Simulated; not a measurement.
**Band extrema and thermoelectric coefficients of NaH**

Aim: where do the bands of NaH have their extrema, how heavy are electrons and holes, and what Seebeck coefficient follows?

Program: an electronic-structure code. Level of theory: DFT PBEsol, scalar-relativistic, plane waves, norm-conserving pseudopotentials. Results are calculated unless marked as measured.

Most raw output is cut from this account.

### 1. Set-up

The structure is cubic, space group Fm-3m (No. 225). The conventional cell has a = 4.880 Å, b = 4.880 Å, c = 4.880 Å, α = 90.00°, β = 90.00°, γ = 90.00°. Na has 6 H at 2.44 Å nearest. H has 6 Na at 2.44 Å nearest. Farther neighbours are not listed.

### 2. A first look on a coarse mesh

A coarse mesh with broad smearing shows cheaply whether there is a gap and how far the cell is from rest. The later settings follow from it.

Contents of input.yaml:

```yaml
crystal:
  lattice:
    - [0.0, 2.44, 2.44]
    - [2.44, 0.0, 2.44]
    - [2.44, 2.44, 0.0]
  atoms:
    - { symbol: Na, position: [0.0, 0.0, 0.0] }
    - { symbol: H, position: [0.5, 0.5, 0.5] }
kpoints:
  mp_grid: { grid: [6, 6, 6] }
hamiltonian:
  xc: pbesol
  pseudopotentials: { kind: nc }
scf:
  occupations: { method: gaussian, width: 0.1 }
output:
  forces: true
  stress: true
  eigenvalues: true
```

Started as:

```
$ dft run input.yaml --threads 4 --pin off --max-ram 9216MiB --backend cpu --events-out ev --progress --plain --runs-dir out
```

It took 2.7 s on 4 threads of AMD EPYC (Zen 3), shared host; peak memory 0.28 GiB; 3.2 s of CPU time.

A gap read on the k-mesh alone can miss the band edges.

This step gave:

```
free energy                         : -1257.7473 eV
pressure                            : -1.167 GPa
energy per atom                     : -628.8737 eV
volume per atom                     : 14.53 Å³/atom
VBM k                               : 0.1667, -0.5, -0.3333
CBM k                               : 0, 0, -0.5
gap on the ground-state mesh        : 3.570 eV
direct gap on the ground-state mesh : 4.410 eV
```

The cell starts stretched (-1.2 GPa), and the mesh shows a gap of 3.57 eV.

### 3. Relaxation

Band edges move by tens of meV for each per cent of volume, so cell and ions are relaxed before anything is read from the bands.

input.yaml, the sections that differ from step 2:

```yaml
kpoints:
  mp_grid: { grid: [8, 8, 8] }
scf:
  occupations: { method: gaussian, width: 0.02 }
relax:
  adjacent_minimum: "off"
  f_tol: 0.005
  max_steps: 80
  cell: { stress_tol: 0.05 }
# crystal, hamiltonian, output: as in step 2
```

The job ended after 11 s (4 threads; peak memory 0.34 GiB).

Step by step:

```
step  energy less that of the first step (eV)  largest force component (eV/Å)  pressure (GPa)  volume (Å³)
   1                                   0.0000                          0.0000           -1.17        29.05
   2                                  -0.0056                          0.0000           -0.23        27.79
   3                                  -0.0058                          0.0000            0.02        27.50
  4*                                  -0.0058                          0.0000            0.02        27.50
```

Relaxation steps marked * repeat the geometry before them on a plane-wave basis chosen anew for their cell, so energy and pressure can jump there.

The run keeps the 48 symmetry operations that it works with, so distortions that break them were not tested.

```
conventional cell, symmetrised  before  after  change
                         a (Å)   4.880  4.792  -1.8 %
                         b (Å)   4.880  4.792  -1.8 %
                         c (Å)   4.880  4.792  -1.8 %
              volume (Å³/atom)   14.53  13.75  -5.3 %
```

The relaxed structure:

```cif
data_structure
_symmetry_space_group_name_H-M 'P 1'
_symmetry_Int_Tables_number 1
_cell_length_a 3.3882
_cell_length_b 3.3882
_cell_length_c 3.3882
_cell_angle_alpha 60.000
_cell_angle_beta 60.000
_cell_angle_gamma 60.000
_cell_volume 27.50
loop_
_atom_site_label
_atom_site_type_symbol
_atom_site_fract_x
_atom_site_fract_y
_atom_site_fract_z
_atom_site_occupancy
Na1 Na 0.00000 0.00000 0.00000 1
H2 H 0.50000 0.50000 0.50000 1
```

Numbers from this step:

| Property | Result |
| --- | --- |
| free energy | -1257.7531 eV |
| pressure | 0.02250 GPa |
| energy per atom | -628.8766 eV |
| volume per atom | 13.75 Å³/atom |
| VBM k | 0.25, -0.5, -0.25 |
| gap on the ground-state mesh | 3.609 eV |
| direct gap on the ground-state mesh | 4.524 eV |

The relaxation ends with a pressure of 0.02 GPa.

### 4. Tighter thresholds

The runs that follow take small differences, which need a base closer to rest than an ordinary relaxation gives.

input.yaml, the sections that differ from step 3:

```yaml
crystal:
  lattice:
    - [0.0, 2.3958103795, 2.3958103795]
    - [2.3958103795, 0.0, 2.3958103795]
    - [2.3958103795, 2.3958103795, 0.0]
  atoms:
    - { symbol: Na, position: [0.0, 0.0, 0.0] }
    - { symbol: H, position: [0.5, 0.5, 0.5] }
scf:
  occupations: { method: fixed }
relax:
  adjacent_minimum: "off"
  f_tol: 0.001
  max_steps: 60
  cell: { stress_tol: 0.01 }
# kpoints, hamiltonian, output: as in step 3
```

The job ended after 8.6 s (4 threads; peak memory 0.33 GiB).

Little changed from the start: no atom moved by 0.005 Å and no cell edge by 0.1 %.

Numbers from this step:

```
pressure                            : 0.002702 GPa
volume per atom                     : 13.76 Å³/atom
gap on the ground-state mesh        : 3.608 eV
direct gap on the ground-state mesh : 4.522 eV
```

### 5. Bands over the whole zone

Transport needs the bands over the whole zone. They are solved at fixed density on 18×18×18 points, with empty bands.

Contents of input.yaml:

```yaml
crystal:
  lattice:
    - [0.0, 2.3964664986, 2.3964664986]
    - [2.3964664986, 0.0, 2.3964664986]
    - [2.3964664986, 2.3964664986, 0.0]
  atoms:
    - { symbol: Na, position: [0.0, 0.0, 0.0] }
    - { symbol: H, position: [0.5, 0.5, 0.5] }
kpoints:
  mp_grid: { grid: [8, 8, 8] }
  band_path:
    path:
      - [[0.0, 0.0, 0.0], [0.5, 0.0, 0.5], [0.625, 0.25, 0.625]]
      - [[0.375, 0.375, 0.75], [0.0, 0.0, 0.0], [0.5, 0.5, 0.5], [0.5, 0.25, 0.75], [0.5, 0.0, 0.5]]
    npoints: 8
hamiltonian:
  xc: pbesol
  pseudopotentials: { kind: nc }
scf:
  occupations: { method: gaussian, width: 0.01 }
  n_extra_bands: 8
output:
  eigenvalues: true
  boltztrap: { nscf_kmesh: [18, 18, 18] }
checkpoint:
  read: start.run
  write: ck
  compress: false
  write_wavefunctions: false
  write_every: 100000
```

The job ended after 11 s (4 threads; peak memory 0.41 GiB; 25 s of CPU time).

This step gave:

```yaml
free_energy: -1257.7533 eV
```

Electronic bands along the path, in eV, zero at the Fermi level of the run; v1 is the highest filled band, c1 the lowest empty one:

```
    point     v1    c1     c2     c3
        Γ  -5.59  8.83  13.82  13.82
  halfway  -4.21  5.71   9.70  10.15
        X  -1.99  2.65   8.08   8.84
  halfway  -1.95  2.83   6.22   8.99
        U  -1.93  3.35   4.44   9.45
jump to K  -1.93  3.35   4.44   9.45
  halfway  -4.04  5.19   7.14  12.29
        Γ  -5.59  8.83  13.82  13.82
  halfway  -4.53  5.42   9.73  12.23
        L  -2.72  1.80   8.99  11.60
  halfway  -2.32  2.59   5.92   9.22
        W  -1.80  4.06   4.06   6.58
  halfway  -1.90  3.00   5.86   7.34
        X  -1.99  2.65   8.08   8.84
```

On this path the gap is indirect, 3.61 eV, with the valence top at W and the conduction bottom at L. The least direct gap is 4.52 eV.

### 6. Locating the extrema

An extremum need not lie on a mesh point. Small steps around each candidate give slope and curvature, and a Newton step moves towards the true extremum.

input.yaml, the sections that differ from step 5:

```yaml
kpoints:
  mp_grid: { grid: [8, 8, 8] }
output:
  eigenvalues: true
  eigenstates:
    kpoints:
      - [0.222222222, -0.5, -0.277777778]
      - [0.222222222, -0.475943739, -0.253721517]
      - [0.246278483, -0.5, -0.253721517]
      - [0.246278483, -0.475943739, -0.277777778]
      - [0.239232568, -0.482989655, -0.243757087]
      - [0.205211877, -0.482989655, -0.277777778]
      - [0.239232568, -0.465979309, -0.260767432]
      - [0.205211877, -0.5, -0.260767432]
      - [0.256242913, -0.482989655, -0.260767432]
      - [0.222222222, -0.517010345, -0.260767432]
      - [0.222222222, -0.524056261, -0.301834039]
      - [0.198165961, -0.5, -0.301834039]
      - [0.198165961, -0.524056261, -0.277777778]
      - [0.205211877, -0.517010345, -0.311798469]
      - [0.239232568, -0.517010345, -0.277777778]
      - [0.205211877, -0.534020691, -0.294788123]
      - [0.239232568, -0.5, -0.294788123]
      - [0.188201531, -0.517010345, -0.294788123]
      - [0.222222222, -0.482989655, -0.294788123]
# crystal, hamiltonian, scf, checkpoint: as in step 5
```

The job ended after 3.9 s (4 threads; peak memory 0.31 GiB).

### 7. Search between mesh points

input.yaml, the sections that differ from step 6:

```yaml
output:
  eigenvalues: true
  eigenstates:
    kpoints:
      - [0.251116521, -0.5, -0.248883479]
      - [0.251116521, -0.491981246, -0.240864725]
      - [0.259135275, -0.5, -0.240864725]
      - [0.259135275, -0.491981246, -0.248883479]
      - [0.256786636, -0.494329885, -0.237543249]
      - [0.245446406, -0.494329885, -0.248883479]
      - [0.256786636, -0.48865977, -0.243213364]
      - [0.245446406, -0.5, -0.243213364]
      - [0.262456751, -0.494329885, -0.243213364]
      - [0.251116521, -0.505670115, -0.243213364]
      - [0.251116521, -0.508018754, -0.256902233]
      - [0.243097767, -0.5, -0.256902233]
      - [0.243097767, -0.508018754, -0.248883479]
      - [0.245446406, -0.505670115, -0.260223709]
      - [0.256786636, -0.505670115, -0.248883479]
      - [0.245446406, -0.51134023, -0.254553594]
      - [0.256786636, -0.5, -0.254553594]
      - [0.239776291, -0.505670115, -0.254553594]
      - [0.251116521, -0.494329885, -0.254553594]
# crystal, kpoints, hamiltonian, scf, checkpoint: as in step 6
```

Wall time 4 s (4 threads); peak memory 0.32 GiB; 6.6 s of CPU time.

### 8. Curvature at the band edges

The curvature is taken from levels at small steps around each extremum, in 13 directions and at two step lengths.

input.yaml, the sections that differ from step 7:

```yaml
output:
  eigenvalues: true
  eigenstates:
    kpoints:
      - [0.0, 0.0, -0.5]
      - [0.0, 0.003051276, -0.496948724]
      - [0.003051276, 0.0, -0.496948724]
      - [0.003051276, 0.003051276, -0.5]
      - [0.002157578, 0.002157578, -0.495684844]
      - [-0.002157578, 0.002157578, -0.5]
      - [0.002157578, 0.004315156, -0.497842422]
      - [-0.002157578, 0.0, -0.497842422]
      [... 151 more points cut here ...]
# crystal, kpoints, hamiltonian, scf, checkpoint: as in step 7
```

The job ended after 7.5 s (4 threads; peak memory 0.39 GiB).

This step gave:

- gap: 3.608 eV
- least direct gap at the extrema: 4.522 eV

Principal masses from central differences at 0.008 and 0.03 1/Å; none where several bands meet, where no mass tensor could be fitted or where the gap at the point is too small for a parabola. Band extrema:

```
      band  point    k1    k2     k3  valleys in the zone  degeneracy  E - E_VBM (eV)  direct gap there (eV)  m1 (m_e)  m2 (m_e)  m3 (m_e)  DOS mass of one valley (m_e)  conductivity mass (m_e)  non-parabolicity (1/eV)
conduction      L     0     0   -0.5                    4           1           3.608                  4.522     0.222     0.999     0.999                         0.605                    0.462                        -
conduction      X     0  -0.5   -0.5                    3           1           4.455                  4.641     0.327      1.17      1.17                         0.765                    0.629                        -
   valence      W  0.25  -0.5  -0.25                    6           1               0                  5.868      1.07      1.07      3.39                          1.58                     1.39                        -
```

Cartesian directions of the cell. Directional masses, by row:

```
      band  point  branch from the edge  offset from the edge (eV)  m along 100 (m_e)  m along 010 (m_e)  m along 001 (m_e)  m along 110 (m_e)  m along 101 (m_e)  m along 011 (m_e)  m along 111 (m_e)
conduction      L                     1                          0              0.462              0.462              0.462                0.3              0.999              0.999               0.72
conduction      X                     1                          0              0.327               1.17               1.17              0.511              0.511               1.17               0.63
   valence      W                     1                          0               1.07               3.39               1.07               1.63               1.08               1.63               1.39
```

The band alignment (eV, zero at the valence-band maximum):

```
              energy (eV)
conduction L         3.61
conduction X         4.46
   valence W         0.00
```

The refined gap is 3.608 eV, within a few meV of the value on the ground-state mesh.

[end of part 1 of 2]

[Launcher and loader lines and one remark on files are left out of these logs.]

[Logs are printed without paths, hosts, clocks, repeated set-up lines and the standing remarks that a program may print on its own settings, such as how far it seeks lower states.]

[Hosts, paths, dates, database ids (printed as entryN), source tags and the programs' standing remarks are cut or masked in the printed files.]
